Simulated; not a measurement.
# Eu in Fm-3m, not its usual structure: parallel and opposed starts

Does Eu in Fm-3m, not its usual structure prefer parallel or opposed moments?

Main program and level: unnamed code; PBEsol with U = 6 eV on Eu f; plane-wave spin-polarised DFT, collinear, default PAW files, self-consistent single point.

Most raw output is cut from this account.

This is not the structure that Eu takes at ambient pressure and room temperature (bcc); it is a model or a phase of other conditions.

## 1. The structure

The structure is cubic, space group Fm-3m (No. 225). Conventional cell: a = 5.579 Å, b = 5.579 Å, c = 5.579 Å, α = 90.00°, β = 90.00°, γ = 90.00°. Nearest to Eu lie 12 Eu at 3.94 Å.

## 2. Run 1 (ferro +)

The first start has every moment pointing the same way.

File input.yaml:

```yaml
crystal:
  lattice:
    - [0.0, 2.7893026914, 2.7893026914]
    - [2.7893026914, 0.0, 2.7893026914]
    - [2.7893026914, 2.7893026914, 0.0]
  atoms:
    - { symbol: Eu, position: [0.0, 0.0, 0.0], spin: 7.0 }
magnetization:
  spin_polarized: true
kpoints:
  mp_grid: { grid: [10, 10, 10] }
hamiltonian:
  xc: pbesol
  hubbard: { sites: [{ species: Eu, l: f, u_eff: 6.0 }] }
scf:
  occupations: { method: fermi_dirac, width: 0.05 }
checkpoint:
  write: ground.run
  compress: false
  write_wavefunctions: false
  write_every: 100000
output:
  write_density: true
  write_potential: true
  elf: true
  volumetric_format: npy
```

Run with:

```bash
$ dft run input.yaml --threads 2 --pin off --max-ram 5120MiB --backend cpu --events-out ev --progress --plain --runs-dir out
```

Wall time 5.1 s (2 threads of Arm Neoverse V2, shared host); peak memory 0.38 GiB; 9.2 s of CPU time.

Site moment by atom:

```
atom  site moment (μB)
 Eu1              7.24
```

The run ends ferromagnetic, with moments up to 7.24 μB.

Spin density in the ac plane of the conventional cell at fractional y = 0.000, with atoms of Eu within 0.2 Å of it.

Ten even steps from '_' (0 e/Å³) to '@' (13 e/Å³), each cell a mean:
```
**::________________________==
..____________________________
______________________________
______________________________
______________________________
______________::..____________
____________--@@**..__________
____________::##==____________
______________..______________
______________________________
______________________________
______________________________
::__________________________..
@@--______________________..**
```
Columns run along a (5.6 Å), rows up along c (5.6 Å), edges of the conventional cell, whose origin can differ from the input's. Atoms in or near the plane, at fractional coordinates: Eu at (0.00, 0.00), Eu at (0.50, 0.50).

Valence density in the ac plane of the conventional cell at fractional y = 0.000, with atoms of Eu within 0.2 Å of it. It is the smooth field of the valence electrons, not physical close to the nuclei.

Ten steps, logarithmic in the rise over the least value, from '0' (0 e/Å³) to '9' (13 e/Å³), each cell a mean:
```
975200000001369
753100000000246
321000000000023
000000111000000
000002454310000
000014687520000
000025899731000
000025898630000
000013576420000
000001233200000
110000000000001
432000000000134
864100000000357
985200000001479
```
Columns run along a (5.6 Å), rows up along c (5.6 Å), edges of the conventional cell, whose origin can differ from the input's. Atoms in or near the plane, at fractional coordinates: Eu at (0.00, 0.00), Eu at (0.50, 0.50).

ELF in the ac plane of the conventional cell at fractional y = 0.000, with atoms of Eu within 0.2 Å of it. It is the smooth field of the valence electrons, not physical close to the nuclei.

Values, 14 rows by 15 columns, each cell a mean:
```
0.40 0.72 0.65 0.26 0.13 0.30 0.49 0.54 0.52 0.40 0.18 0.15 0.49 0.74 0.52
0.75 0.70 0.45 0.15 0.15 0.31 0.39 0.39 0.39 0.35 0.21 0.12 0.30 0.61 0.73
0.45 0.33 0.16 0.11 0.18 0.20 0.17 0.15 0.16 0.19 0.19 0.13 0.13 0.26 0.42
0.13 0.12 0.13 0.16 0.14 0.11 0.16 0.21 0.19 0.13 0.12 0.15 0.15 0.12 0.13
0.24 0.26 0.26 0.16 0.12 0.27 0.52 0.63 0.58 0.39 0.17 0.13 0.22 0.26 0.25
0.48 0.45 0.30 0.13 0.21 0.58 0.75 0.68 0.71 0.69 0.37 0.12 0.21 0.39 0.47
0.56 0.49 0.29 0.12 0.31 0.69 0.64 0.19 0.41 0.74 0.51 0.15 0.19 0.41 0.54
0.54 0.48 0.29 0.12 0.29 0.66 0.69 0.38 0.57 0.74 0.47 0.13 0.19 0.41 0.53
0.39 0.38 0.29 0.14 0.17 0.47 0.70 0.74 0.74 0.60 0.27 0.11 0.22 0.36 0.40
0.16 0.17 0.20 0.17 0.12 0.18 0.35 0.45 0.41 0.24 0.12 0.14 0.20 0.19 0.16
0.21 0.16 0.12 0.14 0.16 0.13 0.12 0.13 0.12 0.12 0.15 0.15 0.12 0.13 0.19
0.62 0.51 0.27 0.12 0.17 0.25 0.26 0.24 0.25 0.27 0.22 0.12 0.17 0.40 0.59
0.67 0.74 0.56 0.20 0.14 0.31 0.45 0.48 0.47 0.39 0.20 0.12 0.39 0.71 0.73
0.20 0.65 0.68 0.29 0.12 0.30 0.50 0.56 0.54 0.40 0.18 0.16 0.53 0.75 0.39
```
Columns run along a (5.6 Å), rows up along c (5.6 Å), edges of the conventional cell, whose origin can differ from the input's. Atoms in or near the plane, at fractional coordinates: Eu at (0.00, 0.00), Eu at (0.50, 0.50).

## 3. Start 2: antiferro q=(0,0,1/2) +−

Wavevectors q are in fractions of the reciprocal vectors of the first cell as typed.

Opposed moments come next; the k mesh has the same density, so that energies compare.

This order needs a doubled cell of 2 atoms.

input.yaml, the sections that differ from step 2:

```yaml
crystal:
  lattice:
    - [0.0, 2.7893026914, 2.7893026914]
    - [2.7893026914, 0.0, 2.7893026914]
    - [5.5786053828, 5.5786053828, 0.0]
  atoms:
    - { symbol: Eu, position: [0.0, 0.0, 0.0], spin: 7.0 }
    - { symbol: Eu, position: [0.0, 0.0, 0.5], spin: -7.0 }
kpoints:
  mp_grid: { grid: [10, 10, 5] }
# magnetization, hamiltonian, scf, checkpoint: as in step 2
# output: removed
```

The job ended after 20 s (2 threads; peak memory 0.58 GiB; 39 s of CPU time).

Site moment by atom:

```
atom  site moment (μB)
 Eu1              7.13
 Eu2             -7.13
```

The run ends antiferromagnetic, with moments up to 7.13 μB, 20.9 meV an atom above the first run in free energy.

## 4. Start 3: antiferro q=(0,1/2,1/2) +−

The density is converged from the given moments; the state reached depends on that start.

The cell is doubled to 2 atoms to hold this order.

This run holds the same structure in another cell (b 3.945 → 7.889 Å, c 7.889 → 6.832 Å, α 60.0 → 30.0°, β 60.0 → 54.7°).

input.yaml, the sections that differ from step 3:

```yaml
crystal:
  lattice:
    - [0.0, 2.7893026914, 2.7893026914]
    - [5.5786053828, 0.0, 5.5786053828]
    - [5.5786053828, 2.7893026914, 2.7893026914]
  atoms:
    - { symbol: Eu, position: [0.0, 0.0, 0.0], spin: 7.0 }
    - { symbol: Eu, position: [0.0, 0.5, 0.0], spin: -7.0 }
kpoints:
  mp_grid: { grid: [10, 5, 10] }
# magnetization, hamiltonian, scf, checkpoint: as in step 3
```

Elapsed: 18 s, on 2 threads; peak memory 0.61 GiB; 34 s of CPU time.

Site moment by atom:

```
atom  site moment (μB)
 Eu1              7.06
 Eu2             -7.06
```

The run ends antiferromagnetic, with moments up to 7.06 μB, 39.7 meV an atom above the first run in free energy.

## 5. Energies of the orders

Lowest of the starts tried; no proof of the ground state. Ranking, by row:

```
               typed order        final state  order kept  energy over the lowest (meV an atom)  energy (meV a magnetic atom)  largest moment (μB)  net moment (μB a cell)  atoms
                   ferro +      ferromagnetic         yes                                     0                             0                7.242                   7.509      1
  antiferro q=(0,0,1/2) +-  antiferromagnetic         yes                                 20.92                         20.92                7.131                       0      2
antiferro q=(0,1/2,1/2) +-  antiferromagnetic         yes                                 39.73                         39.73                7.057                       0      2
```

## 6. Do the couplings give these energies?

Couplings from a run on the lowest state (constrained moments), for some of the shells:

```
 pair  distance (Å)  mean J (meV)  range within the shell (meV)
Eu–Eu          3.94          4.27                             0
Eu–Eu          5.58        -0.304                             0
Eu–Eu          6.83        -0.478                             0
Eu–Eu          7.89        -0.544                             0
Eu–Eu          8.82        0.0900                             0
Eu–Eu          9.66        -0.104                             0
Eu–Eu         10.44        -0.105                             0
```

With E = −Σ J e·e over ordered pairs, summed pair by pair out to 11.16 Å, the orders cost (meV a magnetic atom):

```
               typed order  self-consistent  from the couplings
                   ferro +              0.0                 0.0
  antiferro q=(0,0,1/2) +-             20.9                31.5
antiferro q=(0,1/2,1/2) +-             39.7                49.1
```

## 7. Outcome

- lowest state found: ferromagnetic (typed ferro +)
- largest site moment in that state: 7.24 μB
- net moment a cell in that state: 7.51 μB
- next state: antiferromagnetic, 20.9 meV a magnetic atom higher

Of the runs that finished, the ferromagnetic state from the start «ferro +» lies lowest, with moments up to 7.24 μB, 21 meV a magnetic atom below the next, an antiferromagnetic state. The moments on Eu change by no more than 3 % between the orders, so they keep their size. A coupling run on the lowest state with moments reads a negative rotation (-14 meV a cell at q = (0.00, 0.14, 0.14) of its cell, a point of a coarse mesh), so another order, collinear or not, may lie lower; for orders in the ranking the self-consistent energies outweigh this reading. The couplings rank the orders as the self-consistent runs do; the largest miss is 10.6 meV, on an order at 20.9 meV.

What this leaves open: Only free energies at a smearing of 0.05 eV are compared; with states at the Fermi level the differences shift at zero width. Only the starts of this study were tried; further patterns, canted and longer-period orders are not in the ranking. The cell is a computed entry of a database, at its computed volume; whether it is the phase that this substance takes at low temperature was not checked, so the results belong to this structure alone. The 4f shell is half filled, so it carries no orbital moment to first order.

[Logs and program files are shortened in this print: banners, set-up blocks, solver, clock and traceback lines can be left out without a mark of their own.]

[Logs are printed without paths, hosts, clocks, repeated set-up lines and the standing remarks that a program may print on its own settings, such as how far it seeks lower states.]

[Hosts, paths, dates, database ids (printed as entryN), source tags and the programs' standing remarks are cut or masked in the printed files.]

[Where a cell is said to come from a database of computed structures, the database is the Materials Project.]
